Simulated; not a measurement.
# Lattice dynamics of InP (P6_3mc)

Aim: the phonons of InP (P6_3mc) at a cell relaxed beforehand at this level. After the zone centre comes a 2×2×1 q mesh on a 18×18×12 k mesh.

Main program and level: unnamed code; DFT LDA, scalar-relativistic, plane waves, PAW; PAW set soft_1.

Report form: the programs' logs are mostly left out.

In doubt: the program warns that the response may not be converged on this k-mesh (step 2), which bears on the force constants and all frequencies.

**1. Starting point**

Symmetry: P6_3mc, No. 186, hexagonal system. Conventional cell: a = 4.111 Å, b = 4.111 Å, c = 6.754 Å, α = 90.00°, β = 90.00°, γ = 120.00°. Nearest to In lie 4 P at 2.52 to 2.53 Å. Nearest to P lie 4 In at 2.52 to 2.53 Å. Farther neighbours are not listed.

**2. Zone-centre response**

The cell comes from relaxations at this level that are not shown. The zone centre comes first: it holds the modes that light can see, as far as symmetry allows. The response to a homogeneous field gives the Born charges and the dielectric tensor.

File input.yaml:

```yaml
crystal:
  lattice:
    - [4.1109774308, 0.0, 0.0]
    - [-2.0554887154, 3.5602108895, 0.0]
    - [0.0, 0.0, 6.7539741606]
  atoms:
    - { symbol: In, position: [0.6666666667, 0.3333333333, 0.50032305] }
    - { symbol: In, position: [0.3333333333, 0.6666666667, 0.00032305] }
    - { symbol: P, position: [0.6666666667, 0.3333333333, 0.87467795] }
    - { symbol: P, position: [0.3333333333, 0.6666666667, 0.37467795] }
kpoints:
  mp_grid: { grid: [18, 18, 12] }
hamiltonian:
  xc: lda
  pseudopotentials: { kind: paw, paw: { folder: soft_1 }, xc_functional: pbe }
scf:
  occupations: { method: fixed }
output:
  eigenvalues: true
phonons:
  method: dfpt
  dielectric: true
  rigid_motions: translations
```

The run is started by

```bash
$ dft run input.yaml --threads 8 --pin off --max-ram 16384MiB --backend cpu --events-out ev --progress --plain --runs-dir out
```

Run time: 7.9 min. Hardware: 8 threads of Arm Neoverse V2, shared host; peak memory 8.7 GiB; 60 min of CPU time.

This step gave:

```yaml
gap_on_the_k_mesh: 0.6400 eV
volume_per_atom: 24.71 Å³
sum_rule_residual_before_enforcement: 3.41e-5 eV/Å²
miss_of_the_charge_sum_rule: 0.004247 e
estimated_error_of_the_dielectric_tensor: 0.05241
estimated_error_of_the_born_charges: 0.02306 e
point_group: 6mm
highest_optical_mode_at_the_zone_centre_no_lo_to_term: 334.3 cm⁻¹
lowest_optical_zone_centre_mode: 50.7 cm⁻¹
mean_high_frequency_dielectric_constant: 11.00
largest_born_charge_third_of_the_trace: 2.378 e
mean_static_dielectric_constant: 13.49
top_of_the_zone_centre_spectrum_with_the_field: 337.9 cm⁻¹
```

Without the LO-TO term. Patterns of degenerate modes are one choice out of their space. Modes at Γ, with each element's share of the kinetic energy:

```
mode  frequency (cm⁻¹)  symmetry  In %  P %
   1               0.0  acoustic    79   21
   2               0.0  acoustic    79   21
   3               0.0  acoustic    79   21
   4              50.7        E2    82   18
   5              50.7        E2    82   18
   6             163.7        B1    98    2
   7             301.6        A1    21   79
   8             305.7        E2    18   82
   9             305.7        E2    18   82
  10             306.6        E1    21   79
  11             306.6        E1    21   79
  12             334.3        B1     2   98
```

Displacements in mode 4 (50.7 cm⁻¹), the largest set to 1:
```
In1  1.00  0.35  0.00
In2 -1.00 -0.35  0.00
P3  -0.90 -0.31  0.00
P4   0.90  0.31  0.00
```

Displacements in mode 11 (306.6 cm⁻¹), the largest set to 1:
```
In1 -0.27 -0.01  0.00
In2 -0.27 -0.01  0.00
P3   1.00  0.03  0.00
P4   1.00  0.03  0.00
```

Optical modes at the zone centre, without and with the macroscopic field of the longitudinal modes; each column is sorted by frequency, so a row need not hold one and the same mode. Modes with and without the field, by row:

```
rank among optical modes  no field (cm⁻¹)  q along (1, 0, 0) (cm⁻¹)  q along (0, 0, 1) (cm⁻¹)
                       1             50.7                      50.7                      50.7
                       2             50.7                      50.7                      50.7
                       3            163.7                     163.7                     163.7
                       4            301.6                     301.6                     305.7
                       5            305.7                     305.7                     305.7
                       6            305.7                     305.7                     306.6
                       7            306.6                     306.6                     306.6
                       8            306.6                     334.3                     334.3
                       9            334.3                     337.5                     337.9
```

Born charge (rows field, columns displacement) (e), principal values of the symmetric part by kind of site:

```
atom  atoms with these values    low  middle   high   mean
 In1                        2   2.31    2.31   2.52   2.38
  P3                        2  -2.52   -2.31  -2.31  -2.38
```

In full for P3:

```
-2.31  0.00  0.00
 0.00 -2.31  0.00
 0.00  0.00 -2.52
```

High-frequency dielectric tensor:

```
10.93  0.00  0.00
 0.00 10.93  0.00
 0.00  0.00 11.15
```

Static dielectric tensor (ions relaxed, fixed cell):

```
13.24  0.00  0.00
 0.00 13.24  0.00
 0.00  0.00 14.00
```

Transverse modes. Lines of the infrared spectrum (strongest = 100):

```
position (cm⁻¹)  relative intensity
             51                 0.0
            164                 0.0
            302                  60
            306                 0.0
            307                 100
            334                 0.0
```

Before it was imposed, the acoustic sum rule was missed by 3.4e-5 eV/Å² and the charge sum rule by 0.0042 e. Small misses are needed for a sound result but don't prove that mesh and cutoff are converged. The lowest optical mode is real, 50.7 cm⁻¹.

The log warns of the k mesh: “the force constants stand on the 18×18×12 k-mesh, whose period is 10.64 times the interband length at k = (0.0000, 0.0000, 0.0000), direct gap 0.640 eV, under 14: take them and everything formed from them as unconverged”.

**3. The dispersion**

The mesh has a single point along some directions, so zone-edge points there are not solved. Linear response on a 2×2×1 q mesh gives force constants as far as a supercell of that size would, and the tensors from the zone-centre run are typed in so that the long-range dipole term is interpolated apart.

input.yaml, the sections that differ from step 2:

```yaml
phonons:
  method: dfpt
  qmesh: [2, 2, 1]
  temperatures: { t_max: 1000, t_step: 50 }
  qpath:
    path:
      - [[0.0, 0.0, 0.0], [0.5, 0.0, 0.0], [0.33333333, 0.33333333, 0.0], [0.0, 0.0, 0.0], [0.0, 0.0, 0.5], [0.5, 0.0, 0.5], [0.33333333, 0.33333333, 0.5], [0.0, 0.0, 0.5]]
      - [[0.5, 0.0, 0.5], [0.5, 0.0, 0.0]]
      - [[0.33333333, 0.33333333, 0.5], [0.33333333, 0.33333333, 0.0]]
    npoints: 10
  non_analytic_term:
    high_frequency_dielectric_tensor: [[10.9251, 0.0, 0.0], [0.0, 10.9251, 0.0], [0.0, 0.0, 11.155]]
    born_effective_charges:
      - { species: In, tensor: [[2.3081, 0.0, 0.0], [0.0, 2.3081, 0.0], [0.0, 0.0, 2.5183]] }
      - { species: In, tensor: [[2.3081, 0.0, 0.0], [0.0, 2.3081, 0.0], [0.0, 0.0, 2.5183]] }
      - { species: P, tensor: [[-2.3081, 0.0, 0.0], [0.0, -2.3081, 0.0], [0.0, 0.0, -2.5183]] }
      - { species: P, tensor: [[-2.3081, 0.0, 0.0], [0.0, -2.3081, 0.0], [0.0, 0.0, -2.5183]] }
    source: "zone-centre run at this cell"
# crystal, kpoints, hamiltonian, scf, output: as in step 2
```

Wall time 4 min (8 threads); peak memory 5.1 GiB; 31 min of CPU time.

This step gave:

* sum-rule residual before enforcement: 1.35e-5 eV/Å²
* lowest mode on the q mesh (acoustic modes at Γ apart): 50.7 cm⁻¹
* highest frequency at a solved wavevector (no LO-TO term at Γ): 342.4 cm⁻¹

Frequencies (cm⁻¹) solved at each irreducible wavevector; negative means imaginary. Frequencies by wavevector, by row:

```
q in reciprocal lattice units  star  mode 1  mode 2  mode 3  mode 4  mode 10  mode 11  mode 12
                        0 0 0     1       0       0       0    50.7    306.6    306.6    334.3
                     0 -0.5 0     3    51.2    64.5    78.9    86.5    317.4      333    342.4
```

Symmetry leaves 2 wavevectors to solve. The lowest mode among them, the acoustic zeros apart, lies at Γ and is real, 50.7 cm⁻¹.

**4. Finite displacements in a supercell**

Finite displacements in a 2×2×1 supercell give force constants from forces alone. They are exact at the wavevectors that the supercell holds, where they check the linear-response result.

Edit input.yaml of step 3 so:

```diff
@@ -20,4 +20,4 @@
 phonons:
-  method: dfpt
-  qmesh: [2, 2, 1]
+  method: fd
+  supercell: [2, 2, 1]
   temperatures: { t_max: 1000, t_step: 50 }
```

The job ended after 5.6 min (8 threads; peak memory 6.3 GiB).

This step gave:

| Item | Value |
| --- | --- |
| atoms in the supercell | 16 |
| sum-rule residual before enforcement | 8.73e-5 eV/Å² |
| highest frequency on the path or at a solved wavevector | 342.4 cm⁻¹ |
| lowest optical zone-centre mode | 50.69 cm⁻¹ |

At Γ the two methods differ by at most 0.0 cm⁻¹.

**5. What came out**

```
space group (within 0.01 Å)                             : P6_3mc
volume per atom                                         : 24.7 Å³
gap on the k-mesh                                       : 0.640 eV
highest optical mode at the zone centre (no LO-TO term) : 334 cm⁻¹
top of the zone-centre spectrum with the field          : 338 cm⁻¹
lowest optical zone-centre mode                         : 50.7 cm⁻¹
mean high-frequency dielectric constant                 : 11.0
mean static dielectric constant                         : 13.5
largest Born charge (third of the trace)                : 2.38 e
lowest mode on the q mesh (acoustic modes at Γ apart)   : 50.7 cm⁻¹
imaginary modes on the 2×2×1 q mesh                     : none
```

**Reading.** The structure is a minimum as far as tested: no mode is imaginary at the 2 irreducible wavevectors of the 2×2×1 mesh, and the softest away from the acoustic zeros lies at 51 cm⁻¹. Without the field, the optical modes at Γ span 51 to 334 cm⁻¹. The highest mode in this list at Γ, 334.3 cm⁻¹, is mostly motion of P (98 % of the kinetic energy). With the macroscopic field of the longitudinal modes the top of the zone-centre spectrum lies at 338 cm⁻¹, against 334 cm⁻¹ without it. Lattice motion raises the mean dielectric constant from 11.00 to 13.49. The strongest infrared line is at 307 cm⁻¹. Finite displacements and linear response differ by 0.0 cm⁻¹ in the highest zone-centre mode. With the field response the log warns that the k mesh is coarse for the force constants too, so the frequencies may not be converged. The q mesh is too sparse to interpolate, so only the solved wavevectors are given. The program warns that the interpolation holds no quadrupole term, so branches close to Γ can be off in this crystal. The PAW files were made for PBE and serve the other functionals too. These are harmonic frequencies at zero temperature: anharmonic shifts, linewidths and thermal expansion are left out.

[Logs are printed without paths, hosts, clocks, repeated set-up lines and the standing remarks that a program may print on its own settings, such as how far it seeks lower states.]

[Hosts, paths, dates, database ids (printed as entryN), source tags and the programs' standing remarks are cut or masked in the printed files.]
